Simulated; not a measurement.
# SiO2 (P3_121): H_i (8-fold void), q = 0, part 2 of 2

Wanted: the geometry of H_i (8-fold void) at charge 0 in SiO2 (P3_121), and the states that it brings. We take a cell of 72 host atoms with 1 H put in.

Plane-wave PAW DFT, r2SCAN; relaxation and single points of a defect supercell.

So far: Set-up; Relaxation, r2SCAN.

## (2) Relaxation, r2SCAN (continued)

Level of this step: plane-wave PAW DFT, r2SCAN; relaxation of all atoms of a defect supercell; PAW set soft_1.

Step by step:

| step | energy less that of the first step (eV) | largest force component (eV/Å) |
| --- | --- | --- |
| 1 | 0.0000 | 4.7073 |
| 2 | -2.1190 | 2.8823 |
| 3 | -3.3338 | 0.6788 |
| 4 | -3.5065 | 0.1490 |
| 5 | -3.5128 | 0.0324 |
| 6 | -3.5133 | 0.0096 |

The atoms that moved most (Å, from the sites as typed, ahead of the random displacement, the mean shift of all atoms taken out):

| atom | dx | dy | dz | length |
| --- | --- | --- | --- | --- |
| O7 | 0.086 | 0.008 | -0.022 | 0.089 |
| O59 | -0.049 | -0.069 | 0.022 | 0.088 |
| O54 | -0.019 | 0.043 | -0.067 | 0.082 |
| O6 | -0.028 | 0.037 | 0.066 | 0.081 |
| O18 | -0.006 | 0.067 | -0.017 | 0.070 |
| O60 | -0.054 | 0.036 | 0.015 | 0.066 |
| O15 | 0.013 | -0.027 | -0.052 | 0.060 |
| O45 | 0.015 | -0.024 | 0.051 | 0.058 |

The largest force component ends at 0.0096 eV/Å, within the tolerance of 0.02 eV/Å. The energy fell by 3.51 eV, counted from the randomly displaced start.

Neighbours of H73 at the end:

| atom | distance (Å) |
| --- | --- |
| O59 | 2.315 |
| O7 | 2.315 |
| O6 | 2.369 |
| O54 | 2.371 |
| O13 | 2.414 |
| O44 | 2.415 |
| Si1 | 2.476 |
| Si39 | 2.477 |

## (3) Single point

The relaxed structure is kept and the sampling changed to a 2×2×2 shifted mesh. This run also reports how far each state near the gap is spread, and the spin density at the nuclei.

The sampling is now a 2×2×2 shifted mesh.

Contents of q0_M1.point/input.yaml:

```yaml
crystal:
  checkpoint: "../q0_M1.relax.run"
  host: checkpoint
basis:
  ecutwfc: 500
  xc_grid: 2
hamiltonian:
  xc: r2scan
  pseudopotentials: { kind: paw, paw: { folder: soft_1 } }
kpoints:
  mp_grid: { grid: [2, 2, 2], shift: [0.5, 0.5, 0.5] }
magnetization:
  spin_polarized: true
  initial_magnetization: 1
  spin_locking: { lock_magnetization: hard }
scf:
  occupations: { method: fermi_dirac, width: 0.01 }
  max_iter: 100
output:
  forces: true
  eigenvalues: true
  charged_corrections:
    epsilon: [2.49, 2.49, 2.52]
    static_epsilon: [4.64, 4.64, 4.86]
    defect_position: [1.0, 0.173454, 0.083333]
  eigenstates: { localisation: true }
  populations: true
  efg: {}
checkpoint:
  read: "../q0_M1.relax.run"
  write: "../q0_M1.point.run"
  compress: false
  write_wavefunctions: false
  write_every: 100000
```

Run with:

```console
$ dft run input.yaml --threads 4 --pin off --max-ram 15073MiB --backend cpu --events-out ev --progress --plain --runs-dir out
```

Numbers of over 12 decimals in the logs are rounded to 6 here.

Log:

```text
[...]
crystal.checkpoint: the structure is that of <dir>, a `relax` run, at its step 6: its result, under r2scan at a charge of 0 e; 73 atoms read, 0 with a starting moment; crystal.structure_sha256 for this input is
[...]
Crystal: 73 atoms, lattice volume = 908.797 Å³
Basis set: ecut = 500 eV, 23025 PW (Γ), exchange–correlation on 144×144×160 points (8 copies of the dense FFT grid, shifted against one another)
Bands: 266, of which v1, the nominal top of the filled ones, is band 193 counted from 1 (192 counted from 0)
Symmetry: 1 space group operations
[...]
k-points: 4 of 8 (time reversal used)
[...]
Stability of the state it starts from, as read at its close in the collinear treatment: not read, because the mixer in use, unlike msr1, does not test its closes by its own steps (another_mixer); its run was given moments
Starting moments: Σ|m| = 1 μB on 73 of 73 sites; this step starts from the density that it was given
[...]
SCF iter   5: F=-42735.706787 eV  HF=-42735.706787 eV  |F-HF|=6.80e-9  |Δ(HF+E_count)|=   3.20e-8  Δρ=1.10e-6 (↑1.10e-6 ↓1.06e-6)  dr2=3.79e-8  dr2_τ=2.93e-10  dr2_m=4.32e-10  M=1.000 μB ∫|m|=1.065 μB  ethr=2.60e-11  ⟨swp⟩=8.6  Hψ=8640  notcnv=0
SCF 1 converged in 5 iterations: F = -42735.706787 eV  dr2 = 3.79e-8
[...]
this state was not tested for a lower state beside it, because the mixer in use, unlike msr1, does not test its closes by its own steps (another_mixer; see scf.mixing.algorithm and scf.lower_state_search)
SCF converged after 5 iterations
Magnetization: 1.0000 μB (193.0000 up, 192.0000 down)
Absolute magnetization: 1.0646 μB (∫|ρ↑−ρ↓|, with the PAW one-centre terms)
[...]
Per-site moments (μB) at R_I (Å): [(-0.00069942, 0.664711), (-0.000180581, 0.665449), (0.000487709, 0.663628), [... 70 left out ...]
Free energy (F): -42735.706787 eV
[...]
Internal energy: -42735.706787 eV  (E = F + TS)
E sigma→0 (E₀):  -42735.706787 eV
Fermi energy:    5.571214 (↑ 6.306381, ↓ 4.828981) eV
[...]
--- Forces (eV/Å), atoms counted from 1 ---
  atom   1  Si     0.00209852    -0.00165803    -0.00324182
  atom   2  Si     0.00109254     0.00019854     0.00313537
  [... 3 atoms left out ...]
  atom   6  O     -0.00428069     0.00522324     0.00032651
  atom   7  O     -0.00503555     0.00332107    -0.00600356
  [... 5 atoms left out ...]
  atom  13  O      0.00254712    -0.00144661     0.00796792
  [... 25 atoms left out ...]
  atom  39  Si    -0.00182737    -0.00309214     0.00567700
  [... 3 atoms left out ...]
  atom  43  O     -0.00119047     0.00111961    -0.00318324
  atom  44  O      0.00511148     0.00131268    -0.00547785
  [... 9 atoms left out ...]
  atom  54  O     -0.00073315     0.00178343    -0.00149908
  [... 4 atoms left out ...]
  atom  59  O      0.00076347     0.00124925     0.00034689
  [... 13 atoms left out ...]
  atom  73  H      0.00252776    -0.00523791    -0.00016388
  max |Σ_I F_I| component: 1.79e-3 eV/Å
--- PAW observables at the nuclei: V_zz in 10²¹ V/m², potentials from the cell's mean, atoms counted from 1 ---
  atom   1  Si V_zz =    +1.013515   η = 0.4990   by run symmetry: allowed
            electrostatic potential = -1354.033748 V   contact ρ = 12845.076098 e/Å³   contact ρ_s (e/Å³): all electrons -0.027805, valence -0.026622
  [... 8 lines on atoms farther from the defect left out ...]
  atom   6  O  V_zz =    +9.177973   η = 0.1869   by run symmetry: allowed
[...]
atom   7  O  V_zz =    +9.370581   η = 0.1256   by run symmetry: allowed
[...]
atom  13  O  V_zz =    +9.232163   η = 0.1998   by run symmetry: allowed
[...]
atom  39  Si V_zz =    +1.024047   η = 0.4955   by run symmetry: allowed
[...]
atom  43  O  V_zz =    +9.249207   η = 0.2065   by run symmetry: allowed
[...]
atom  44  O  V_zz =    +9.230090   η = 0.1989   by run symmetry: allowed
[...]
atom  54  O  V_zz =    +9.175132   η = 0.1872   by run symmetry: allowed
[...]
atom  59  O  V_zz =    +9.363344   η = 0.1252   by run symmetry: allowed
[...]
atom  73  H  V_zz =    +0.200033   η = 0.4745   by run symmetry: allowed
[...]
--- Band table (eV; the first three rows and the last of 8) ---
[...]
[... further k-points left out ...]
--- Löwdin populations: 73 sites ---
  site symbol       q [e]    m [muB]
     0     Si      2.2167     0.0006
     1     Si      2.2035    -0.0030
  [... 3 atoms left out ...]
     5      O      6.7866     0.0188
     6      O      6.7891     0.0220
  [... 5 atoms left out ...]
    12      O      6.7865     0.0224
  [... 25 atoms left out ...]
    38     Si      2.2167     0.0006
  [... 3 atoms left out ...]
    42      O      6.7898     0.0068
    43      O      6.7866     0.0223
  [... 9 atoms left out ...]
    53      O      6.7866     0.0187
  [... 4 atoms left out ...]
    58      O      6.7891     0.0220
  [... 13 atoms left out ...]
    72      H      0.9955     0.8593
  spilling = 0.013576 (of n_electrons = 385.000000)
```

The job ended after 4.1 min (4 threads of Arm Neoverse V1, shared host; peak memory 6.1 GiB; 16 min of CPU time).

Under r2SCAN at a 2×2×2 shifted mesh the largest force component on this structure is 0.01 eV/Å.

From eigenstates.tsv, first k-point; energies on the run's zero. The participation number counts the atoms that a state is spread over, of 73; bands count from 0.

| spin | band | energy (eV) | occupation | participation | largest share on | share |
| --- | --- | --- | --- | --- | --- | --- |
| down | 186 | 1.883 | 1.00 | 40.2 | O41 | 0.04 |
| down | 187 | 1.909 | 1.00 | 43.8 | O67 | 0.03 |
| down | 188 | 1.939 | 1.00 | 44.7 | O5 | 0.03 |
| down | 189 | 1.953 | 1.00 | 43.7 | O59 | 0.04 |
| down | 190 | 1.978 | 1.00 | 44.1 | O72 | 0.04 |
| down | 191 | 1.991 | 1.00 | 40.9 | O18 | 0.06 |
| down | 192 | 7.693 | 0.00 | 2.3 | H73 | 0.65 |
| down | 193 | 9.581 | 0.00 | 65.3 | O70 | 0.02 |
| down | 194 | 10.194 | 0.00 | 50.8 | O62 | 0.03 |
| down | 195 | 10.290 | 0.00 | 53.7 | O15 | 0.04 |
| down | 196 | 10.516 | 0.00 | 57.8 | O69 | 0.04 |
| up | 187 | 1.898 | 1.00 | 44.1 | O63 | 0.03 |
| up | 188 | 1.930 | 1.00 | 41.1 | O14 | 0.04 |
| up | 189 | 1.941 | 1.00 | 42.0 | O68 | 0.05 |
| up | 190 | 1.970 | 1.00 | 39.3 | O72 | 0.05 |
| up | 191 | 1.982 | 1.00 | 42.5 | O18 | 0.05 |
| up | 192 | 3.481 | 1.00 | 2.5 | H73 | 0.62 |
| up | 193 | 9.533 | 0.00 | 66.6 | O70 | 0.02 |
| up | 194 | 10.188 | 0.00 | 51.1 | O62 | 0.03 |
| up | 195 | 10.262 | 0.00 | 52.5 | O15 | 0.04 |
| up | 196 | 10.457 | 0.00 | 61.1 | O69 | 0.03 |
| up | 197 | 10.922 | 0.00 | 57.2 | O33 | 0.03 |

Under r2SCAN at the first k-point of a 2×2×2 shifted mesh, the highest filled state is spin up, spread over 3 of 73 atoms, and the lowest empty one, 4.21 eV above it, is spin down, spread over 2 of 73 atoms.

Löwdin populations of the atoms near the centre, and their excess over far atoms of the same element, which can also hold differences between inequivalent host sites (the log counts sites from 0):

| atom | distance from the centre (Å) | electrons | excess |
| --- | --- | --- | --- |
| H73 | 0.05 | 0.995 | - |
| O6 | 2.33 | 6.787 | -0.005 |
| O54 | 2.34 | 6.787 | -0.005 |
| O59 | 2.34 | 6.789 | -0.003 |
| O7 | 2.34 | 6.789 | -0.003 |
| O44 | 2.42 | 6.787 | -0.005 |
| O13 | 2.42 | 6.787 | -0.005 |
| Si39 | 2.48 | 2.217 | 0.018 |

The largest moments in the atoms' spheres: H73 0.73, O59 0.02, O7 0.02, O13 0.02, O44 0.02, O6 0.02 μB.

Isotropic hyperfine couplings from the contact spin densities (Fermi contact term with core polarisation, no dipolar part), the largest:

| atom | isotope | distance from the centre (Å) | contact spin density (e/Å³) | A (MHz) |
| --- | --- | --- | --- | --- |
| H73 | 1H | 0.05 | 2.21 | 1465.6 |
| O59 | 17O | 2.34 | 0.384 | -34.5 |
| O7 | 17O | 2.34 | 0.383 | -34.4 |
| O6 | 17O | 2.33 | 0.194 | -17.4 |
| O54 | 17O | 2.34 | 0.191 | -17.2 |
| O13 | 17O | 2.42 | 0.112 | -10.1 |
| O44 | 17O | 2.42 | 0.112 | -10.1 |
| Si1 | 29Si | 2.49 | -0.0278 | 3.7 |
| Si39 | 29Si | 2.48 | -0.0277 | 3.7 |
| Si55 | 29Si | 3.65 | 0.0219 | -2.9 |

From the caveats of place-levels on the r2SCAN run of this state at a 2×2×2 shifted mesh, each cut to its opening words:

- charge 0 (1 μB): its displacements don't fall off away from the defect: farther atoms stand 0.03 Å off the host's places
- charge 0 (1 μB): flagged: stability check not made

## (4) Results

| Property | Result |
| --- | --- |
| charge | 0 |
| total moment | 1.00 μB, locked in the input |
| energy gained in the first finished relaxation of this state as set up | 3.51 eV, from the start as set up |
| largest displacement from the places given at the start | 0.09 Å |
| neighbours of H73 | O 2.32, O 2.32, O 2.37, O 2.37, O 2.41, O 2.42 Å |
| highest filled state at the first k-point | spin up, spread over 3 of 73 atoms |
| lowest empty state at the first k-point | 4.21 eV above it, spin down, spread over 2 of 73 atoms |
| largest moment in an atom's sphere | 0.73 μB on H73 |
| largest contact hyperfine coupling | 1466 MHz (1H, H73) |

In words: At charge 0 the cell relaxes by 3.51 eV from its start (a figure that depends in part on that start) in its first finished relaxation; after the last one (r2SCAN) atoms stand up to 0.09 Å from the places given at the start; at the first k-point the highest filled state is spread over 3 of 73 atoms and the lowest empty one lies 4.21 eV above it. place-levels (r2SCAN) holds charge 0 at 1 μB, and puts (+1/0) at 4.39 eV (no change of the lowest state) and (0/−1) at 3.83 eV (no change of the lowest state) above the valence top, with a gap of 6.60 eV. The energy fell by 3.513 eV from the randomly displaced start; against the sites as typed, O7 ends farthest off, by 0.09 Å, once the mean shift is taken out. What this leaves open: r2SCAN makes the gap too small and tends to spread out bound carriers.

[Logs are printed without paths, hosts, clocks, repeated set-up lines and the standing remarks that a program may print on its own settings, such as how far it seeks lower states.]

[Hosts, paths, dates, database ids (printed as entryN), source tags and the programs' standing remarks are cut or masked in the printed files.]

[A defect's name tells the site on which it was built; relaxed atoms can leave that site.]

[For some hosts the program warned that the k-mesh of the response run may be too coarse for force constants and the static dielectric constant; such warnings are not shown here.]
